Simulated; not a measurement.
## Formation energy and levels of the vacancy V_Cs in CsHgF3 (Pm-3m)

Charge states of V_Cs in CsHgF3 (Pm-3m), set against the band edges. Model: a cell of 40 host atoms with 1 Cs taken out.

Program: an electronic-structure code. Level of theory: place-levels on PBEsol runs: charge-transition levels and formation energies with image-charge correction and potential alignment at the atomic sites. Results are calculated unless marked as measured.

## (1) Set-up

The cell holds 39 atoms: 7 Cs, 8 Hg and 24 F. Its edges and angles: a = 9.143 Å, b = 9.143 Å, c = 9.143 Å, α = 90.0°, β = 90.0°, γ = 90.0°. It derives from CsHgF3 (space group Pm-3m). Nearest the centre at fractional (0.500, 0.500, 0.500): F39 at 3.23 Å, F28 at 3.23 Å, F35 at 3.23 Å, F29 at 3.23 Å, F19 at 3.23 Å, F20 at 3.23 Å, F15 at 3.23 Å, F9 at 3.23 Å.

Known beforehand: the electronic dielectric constant, 3.33, and the static one, 15.26, computed on the host (DFPT, PBEsol).

The cell's shortest repeat is 9.1 Å.

## (2) Charge states

A transition level is the Fermi level at which two charge states cost the same, so each charge needs its own total energy, at its own relaxed structure.

Each atom starts 0.08 Å or so off its site in a random direction: a symmetric start keeps its symmetry, and would miss off-centre moves and Jahn–Teller distortions. Forces are taken at the zone centre alone. The cell holds 1 electron more than the neutral one, with a uniform background that keeps it neutral on the whole.

One state's input; the others differ in charge, spin, start and seed, and in occupations where the table says so.

Contents of qm1.relax/input.yaml:

```yaml
crystal:
  lattice:
    - [9.1429157, 0.0, 0.0]
    - [0.0, 9.1429157, 0.0]
    - [0.0, 0.0, 9.1429157]
  atoms:
    - { symbol: Cs, position: [0.0, 0.0, 0.0] }
    - { symbol: Hg, position: [0.25, 0.25, 0.25] }
    - { symbol: F, position: [0.0, 0.25, 0.25] }
    - { symbol: F, position: [0.25, 0.25, 0.0] }
    - { symbol: F, position: [0.25, 0.0, 0.25] }
    - { symbol: Cs, position: [0.0, 0.0, 0.5] }
    - { symbol: Hg, position: [0.25, 0.25, 0.75] }
    - { symbol: F, position: [0.0, 0.25, 0.75] }
    - { symbol: F, position: [0.25, 0.25, 0.5] }
    - { symbol: F, position: [0.25, 0.0, 0.75] }
    - { symbol: Cs, position: [0.0, 0.5, 0.0] }
    - { symbol: Hg, position: [0.25, 0.75, 0.25] }
    - { symbol: F, position: [0.0, 0.75, 0.25] }
    - { symbol: F, position: [0.25, 0.75, 0.0] }
    - { symbol: F, position: [0.25, 0.5, 0.25] }
    - { symbol: Cs, position: [0.0, 0.5, 0.5] }
    - { symbol: Hg, position: [0.25, 0.75, 0.75] }
    - { symbol: F, position: [0.0, 0.75, 0.75] }
    - { symbol: F, position: [0.25, 0.75, 0.5] }
    - { symbol: F, position: [0.25, 0.5, 0.75] }
    - { symbol: Cs, position: [0.5, 0.0, 0.0] }
    - { symbol: Hg, position: [0.75, 0.25, 0.25] }
    - { symbol: F, position: [0.5, 0.25, 0.25] }
    - { symbol: F, position: [0.75, 0.25, 0.0] }
    - { symbol: F, position: [0.75, 0.0, 0.25] }
    - { symbol: Cs, position: [0.5, 0.0, 0.5] }
    - { symbol: Hg, position: [0.75, 0.25, 0.75] }
    - { symbol: F, position: [0.5, 0.25, 0.75] }
    - { symbol: F, position: [0.75, 0.25, 0.5] }
    - { symbol: F, position: [0.75, 0.0, 0.75] }
    - { symbol: Cs, position: [0.5, 0.5, 0.0] }
    - { symbol: Hg, position: [0.75, 0.75, 0.25] }
    - { symbol: F, position: [0.5, 0.75, 0.25] }
    - { symbol: F, position: [0.75, 0.75, 0.0] }
    - { symbol: F, position: [0.75, 0.5, 0.25] }
    - { symbol: Hg, position: [0.75, 0.75, 0.75] }
    - { symbol: F, position: [0.5, 0.75, 0.75] }
    - { symbol: F, position: [0.75, 0.75, 0.5] }
    - { symbol: F, position: [0.75, 0.5, 0.75] }
  host:
    repeats: [2, 2, 2]
    atoms:
      - { symbol: Cs, position: [0.0, 0.0, 0.0] }
      - { symbol: Hg, position: [0.5, 0.5, 0.5] }
      - { symbol: F, position: [0.0, 0.5, 0.5] }
      - { symbol: F, position: [0.5, 0.5, 0.0] }
      - { symbol: F, position: [0.5, 0.0, 0.5] }
total_charge: -1
basis:
  ecutwfc: 420
  xc_grid: 2
hamiltonian:
  xc: pbesol
kpoints:
  mp_grid: { grid: [1, 1, 1] }
scf:
  occupations: { method: fixed }
  max_iter: 60
output:
  forces: true
  charged_corrections:
    epsilon: 3.33
    static_epsilon: 15.26
    defect_position: [0.5, 0.5, 0.5]
relax:
  f_tol: 0.01
  max_steps: 80
  random_displacement: { amplitude: 0.08, seed: 7922 }
checkpoint:
  write: "../qm1.relax.run"
  compress: false
  write_wavefunctions: true
  write_every: 100000
```

Started as:

```
$ dft run input.yaml --threads 4 --pin off --max-ram 6594MiB --backend cpu --events-out ev --progress --plain --runs-dir out
```

Defect states can disperse in a cell of this size, so the energy is taken again at a 2×2×2 shifted mesh, on the relaxed structure.

The run of this state that the levels use, under PBEsol:

Contents of qm1.point/input.yaml:

```yaml
crystal:
  checkpoint: "../qm1.relax.run"
  host: checkpoint
total_charge: -1
basis:
  ecutwfc: 420
  xc_grid: 2
hamiltonian:
  xc: pbesol
kpoints:
  mp_grid: { grid: [2, 2, 2], shift: [0.5, 0.5, 0.5] }
scf:
  occupations: { method: fermi_dirac, width: 0.01 }
  max_iter: 60
output:
  forces: true
  eigenvalues: true
  charged_corrections:
    epsilon: 3.33
    static_epsilon: 15.26
    defect_position: [0.5, 0.5, 0.5]
  eigenstates: { localisation: true }
  populations: true
  band_densities: [{ bands: [v1, v1] }, { bands: [c1, c1] }]
  write_density: true
  write_potential: true
  volumetric_format: npy
checkpoint:
  read: "../qm1.relax.run"
  write: "../qm1.point.run"
  compress: false
  write_wavefunctions: false
  write_every: 100000
```

Relaxations under PBEsol at the zone centre alone; times on 4 threads of Arm Neoverse V2, shared host:

| charge | moment (μB) | occupations | outcome | steps | largest displacement against the far atoms (Å) | time |
| --- | --- | --- | --- | --- | --- | --- |
| −1 | 0 | fixed | converged | 13 | 0.23 | 46 s |
| 0 | 1 | fixed | not converged | - | - | 34 s |
| 0 | 1 | fermi-dirac | converged | 12 | 0.24 | 3.1 min |
| +1 | 0 | fixed | not converged | - | - | 13 s |
| +1 | 0 | fermi-dirac | converged | 9 | 0.21 | 70 s |
| +1 | 2 | fixed | not converged | - | - | 29 s |
| +1 | 2 | fermi-dirac | converged | 10 | 0.24 | 2.2 min |

Single points under PBEsol at a 2×2×2 shifted mesh; times on 4 threads of Arm Neoverse V2, shared host:

| charge | moment (μB) | occupations | outcome | time |
| --- | --- | --- | --- | --- |
| −1 | 0 | fermi-dirac | converged | 52 s |
| 0 | 1 | fermi-dirac | converged | 2.7 min |
| +1 | 0 | fermi-dirac | converged | 53 s |
| +1 | 2 | fermi-dirac | converged | 2.4 min |

Distances (Å) from the ideal centre to the nearest atoms after relaxation with PBEsol:

| charge | moment (μB) | 1. | 2. | 3. | 4. | 5. | 6. |
| --- | --- | --- | --- | --- | --- | --- | --- |
| −1 | 0 | F 3.33 | F 3.35 | F 3.38 | F 3.38 | F 3.39 | F 3.40 |
| 0 | 1 | F 3.35 | F 3.36 | F 3.36 | F 3.36 | F 3.37 | F 3.37 |
| +1 | 0 | F 3.32 | F 3.33 | F 3.33 | F 3.34 | F 3.34 | F 3.34 |
| +1 | 2 | F 3.32 | F 3.33 | F 3.33 | F 3.34 | F 3.35 | F 3.36 |

## (3) Levels against the band edges, PBEsol

A charged cell interacts with its images and the background, and its potential has another zero than the host's. place-levels removes the first by a point-charge model, screened by the static dielectric constant since the ions have relaxed around the charge, and the second by comparing potentials at atoms far from the defect.

The host is a run of the defect-free crystal in the same cutoffs, grids and k-points, so that basis and sampling errors cancel in part in the differences. The host is run in a cell of 5 atoms on a matching mesh. Its band edges are searched through the zone by a band path, so the gap is smaller than, or equal to, that on the mesh. Chemical potentials are energies per atom of Cs (bcc), run with the same functional and cutoff.

Contents of levels.point.yaml:

```yaml
host:
  run: host.point.run
states: [qm1.point.run, q0_M1.point.run, qp1.point.run, qp1_M2.point.run]
geometry_from:
  qm1.point.run: qm1.relax.run
  q0_M1.point.run: q0_M1.relax_smeared.run
  qp1.point.run: qp1.relax_smeared.run
  qp1_M2.point.run: qp1_M2.relax_smeared.run
chemical_potentials:
  Cs:
    energy: -5585.796162
    dataset: <sha256 of the dataset>
```

Started as:

```
$ dft place-levels levels.point.yaml -- --threads 4 --pin off --max-ram 6594MiB
```

Numbers of over 12 decimals in the logs are rounded to 6 here.

The program printed:

```text
[... repeated set-up lines and file paths are left out, and long positions are rounded to six places ...]
(+1/0) 0.001 eV beneath the valence edge (-0.255 eV without the band-filling correction), in the valence band
(0/-1) 0.000 eV above the valence edge (-0.244 eV without the band-filling correction), 0.529 eV under the conduction edge
formation energy of charge +1: +4.956 eV with the Fermi level at the valence edge
formation energy of charge 0: +4.955 eV with the Fermi level at the valence edge
formation energy of charge -1: +4.955 eV with the Fermi level at the valence edge
  edges by pbesol, gap 0.529 eV; the host is sampled to repeats of 25.86 Å
  the defect's cells are sampled to repeats of 25.86 Å, like sampling
  charge +1: -167668.0471 eV with its correction of -0.671 eV, at epsilon 15.26, aligned at sites: -0.8170 eV, mean over 19 atomic sites at or beyond 4.57 Å from the defect at [0.5000, 0.5000, 0.5000], with +0.000000 for the charge's moments and without [...]
  states[3] (qp1_M2.point.run): levels filled in part (TS 0.001 eV): its energy is of no whole electron's
  charge 0: +0.000 eV for its dipole among its images, +1.073 omitted
  states[1] (q0_M1.point.run): levels filled in part (TS 0.016 eV): its energy is of no whole electron's
  charge -1: -167657.3536 eV with its correction of +0.718 eV, at epsilon 15.26, aligned at sites: -0.5712 eV, mean over 19 atomic sites at or beyond 4.57 Å from the defect at [0.5000, 0.5000, 0.5000], with +0.000000 for the charge's moments and without [...]
  charge +1: states[2] (qp1.point.run) stands 0.037 eV higher, with a moment of 0.00 μB against 2.00
  states[2] (qp1.point.run): levels filled in part (TS 0.007 eV): its energy is of no whole electron's
  of states[3] (qp1_M2.point.run): how wide its charge is, is not read beside other atoms or cores, and a band state would take no correction. [...]
  of states[1] (q0_M1.point.run): a band-filling correction moves a carrier to the host's band edge, which changes its energy by -0.244 eV; [...]
  of states[0] (qm1.point.run): how wide its charge is, is not read beside other atoms or cores, and a band state would take no correction. [...]
  of states[2] (qp1.point.run): how wide its charge is, is not read beside other atoms or cores, and a band state would take no correction. [...]
```

It took 0.18 s on 4 threads of Arm Neoverse V2, shared host.

Under PBEsol the gap is 0.53 eV, (+1/0) 0.00 (with band filling), (0/−1) 0.00 (with band filling) eV.

Levels between the charges placed, in eV above the valence top:

|  | gap (eV) | (+1/0) | (0/−1) |
| --- | --- | --- | --- |
| PBEsol | 0.53 | 0.00 | 0.00 |

Corrections by state:

| charge | moment (μB) | image terms and alignment (eV) | band filling (eV) | ε used | over the lowest of its charge, as the program ranks them, band filling apart (eV) |
| --- | --- | --- | --- | --- | --- |
| +1 | 2.0 | -0.671 | -0.498 | 15.26 | 0.000 |
| 0 | 1.0 | 0.000 | -0.244 | - | 0.000 |
| −1 | 0.0 | 0.718 | - | 15.26 | 0.000 |
| +1 | 0.0 | -0.668 | - | 15.26 | 0.037 |

From the program's caveats on the states, each cut to its opening words:

- charge +1 (2 μB), −1, +1: how wide its charge is, is not read beside other atoms or cores, and a band state would take no correction
- charge +1 (2 μB): a band-filling correction moves a carrier to the host's band edge, which changes its energy by -0.498 eV
- charge +1 (2 μB): the host's ions (past the first shell or, of a walk that freed a part, those that it held) aren't shown at rest: they stand up to 0.243 Å off their sites, 0.81 [...]
- charge 0 (1 μB): a band-filling correction moves a carrier to the host's band edge, which changes its energy by -0.244 eV
- charge 0 (1 μB): its alignment with the host at atomic sites is doubtful: the mean over the far sites moves by -0.0975 eV from their farther parts to their nearer, more than [...]
- charge 0 (1 μB): the far atoms show a dipole or second moment of the defect's charge, for which the correction takes or leaves out 1.073 eV: further moments aren't read, and [...]
- charge −1: its alignment with the host at atomic sites is doubtful: the mean over the far sites moves by -0.2369 eV from their farther parts to their nearer, more than [...]
- charge −1: the host's ions (past the first shell or, of a walk that freed a part, those that it held) aren't shown at rest: they stand up to 0.227 Å off their sites, 0.76 [...]

Chemical potentials of the elements' reference phases, run alike. Formation energies (elemental references), with the Fermi level at the valence top and at the conduction bottom (gap 0.53 eV):

| charge | at valence top (eV) | at conduction bottom (eV) | correction included (eV) |
| --- | --- | --- | --- |
| +1 | 4.96 | 5.48 | -1.17 |
| 0 | 4.95 | 4.95 | -0.24 |
| −1 | 4.95 | 4.43 | 0.72 |

Fermi level (eV), lowest formation energy (eV) and a bar from the least value:
```
     0.00       4.95 ##############################
     0.05       4.91 ###########################
     0.10       4.86 #########################
     0.14       4.81 ######################
     0.19       4.76 ###################
     0.24       4.71 ################
     0.29       4.67 ##############
     0.34       4.62 ###########
     0.39       4.57 ########
     0.43       4.52 #####
     0.48       4.47 ###
     0.53       4.43
```

## (4) place-levels, LDA

LDA on the same structure is run to see how far the result rests on the functional, though not on the errors that semilocal functionals share; the sampling changes too, to the zone centre alone, so differences hold both changes.

qm1.lda/input.yaml, as its differences from qm1.point/input.yaml of step 2:

```diff
@@ -8,5 +8,5 @@
 hamiltonian:
-  xc: pbesol
+  xc: lda
 kpoints:
-  mp_grid: { grid: [2, 2, 2], shift: [0.5, 0.5, 0.5] }
+  mp_grid: { grid: [1, 1, 1] }
 scf:
@@ -28,4 +28,3 @@
 checkpoint:
-  read: "../qm1.relax.run"
-  write: "../qm1.point.run"
+  write: "../qm1.lda.run"
   compress: false
```

Run time: 7.2 s. Hardware: 4 threads; peak memory 0.82 GiB; 26 s of CPU time.

Contents of levels.lda.yaml:

```yaml
host:
  run: host.lda.run
states: [qm1.lda.run, q0_M1.lda.run, qp1.lda.run, qp1_M2.lda.run]
geometry_from:
  qm1.lda.run: qm1.relax.run
  q0_M1.lda.run: q0_M1.relax_smeared.run
  qp1.lda.run: qp1.relax_smeared.run
  qp1_M2.lda.run: qp1_M2.relax_smeared.run
chemical_potentials:
  Cs:
    energy: -5504.867426
    dataset: <sha256 of the dataset>
```

Started as:

```
$ dft place-levels levels.lda.yaml -- --threads 4 --pin off --max-ram 6594MiB
```

The program printed:

```text
(+1/0) 0.071 eV above the valence edge, 0.379 eV under the conduction edge
(0/-1) 0.203 eV above the valence edge, 0.246 eV under the conduction edge
formation energy of charge +1: +4.831 eV with the Fermi level at the valence edge
formation energy of charge 0: +4.902 eV with the Fermi level at the valence edge
formation energy of charge -1: +5.105 eV with the Fermi level at the valence edge
  edges by lda, gap 0.449 eV; the host is sampled to repeats of 9.14 Å
[... the lines on each state left out ...]
```

Wall time 0.18 s (4 threads).

Under LDA the gap is 0.45 eV, (+1/0) 0.07, (0/−1) 0.20 eV; the stage before (PBEsol, at other k-points) gave a gap of 0.53 eV and levels within 0.20 eV of these.

## (5) Side by side

Levels between neighbouring charges, in eV above each run's own valence top:

|  | gap (eV) | (+1/0) | (0/−1) | CPU time a state at this stage (restarts are quicker than cold starts) |
| --- | --- | --- | --- | --- |
| PBEsol, 2×2×2 shifted mesh | 0.53 | 0.00 | 0.00 | 6.7 min |
| LDA on PBEsol structures, zone centre alone | 0.45 | 0.07 | 0.20 | 75 s |

## (6) What came out

```yaml
gap_of_the_host: 0.53 eV (PBEsol)
level_plus_1_over_0: 0.00 eV below the valence top (-0.26 eV above the valence top without the band-filling term)
level_0_minus_1: 0.00 eV above the valence top (-0.24 eV above the valence top without the band-filling term)
lowest_of_the_charges_placed_just_above_the_valence_top_0p02_ev: −1
lowest_of_the_charges_placed_just_below_the_conduction_bottom_0p02_ev: −1
lowest_formation_energy_at_mid_gap_of_the_charges_run_elemental_references: 4.69 eV
```

Of the charges placed (−1, 0 and +1), −1 is the lowest from 0.02 eV above the valence top to 0.02 eV below the conduction bottom, a gap of 0.53 eV. Charges below −1 were not placed, so these runs say nothing of levels that involve them. States placed: +1 at 2 μB and 0 μB; 0 at 1 μB; −1 at 0 μB. Other spin states or structures, where not listed, weren't placed. The program finds carriers beyond a band edge of the host and adds a band-filling term at charge 0 (-0.24 eV) and +1 (-0.50 eV); steps to such a charge show no bound level, and a defect level inside a band would be read the same way. The program doubts the alignment of potentials for at least one state, a sign that the cell is small. Limits: PBEsol makes the gap too small and tends to spread out bound carriers; where a gas molecule sets a chemical potential or the host's formation energy, its binding is uncorrected; spin–orbit coupling, which can matter with heavy atoms, is left out; force components of up to 0.30 eV/Å remain in a run at the final settings.

[Logs are printed without paths, hosts, clocks, repeated set-up lines and the standing remarks that a program may print on its own settings, such as how far it seeks lower states.]

[Hosts, paths, dates, database ids (printed as entryN), source tags and the programs' standing remarks are cut or masked in the printed files.]

[Where a table of states has a column of steps, it counts the stored structures, which are thinned; the runs took as many ionic steps or more.]

[A defect's name tells the site on which it was built; relaxed atoms can leave that site.]

[For some hosts the program warned that the k-mesh of the response run may be too coarse for force constants and the static dielectric constant; such warnings are not shown here.]
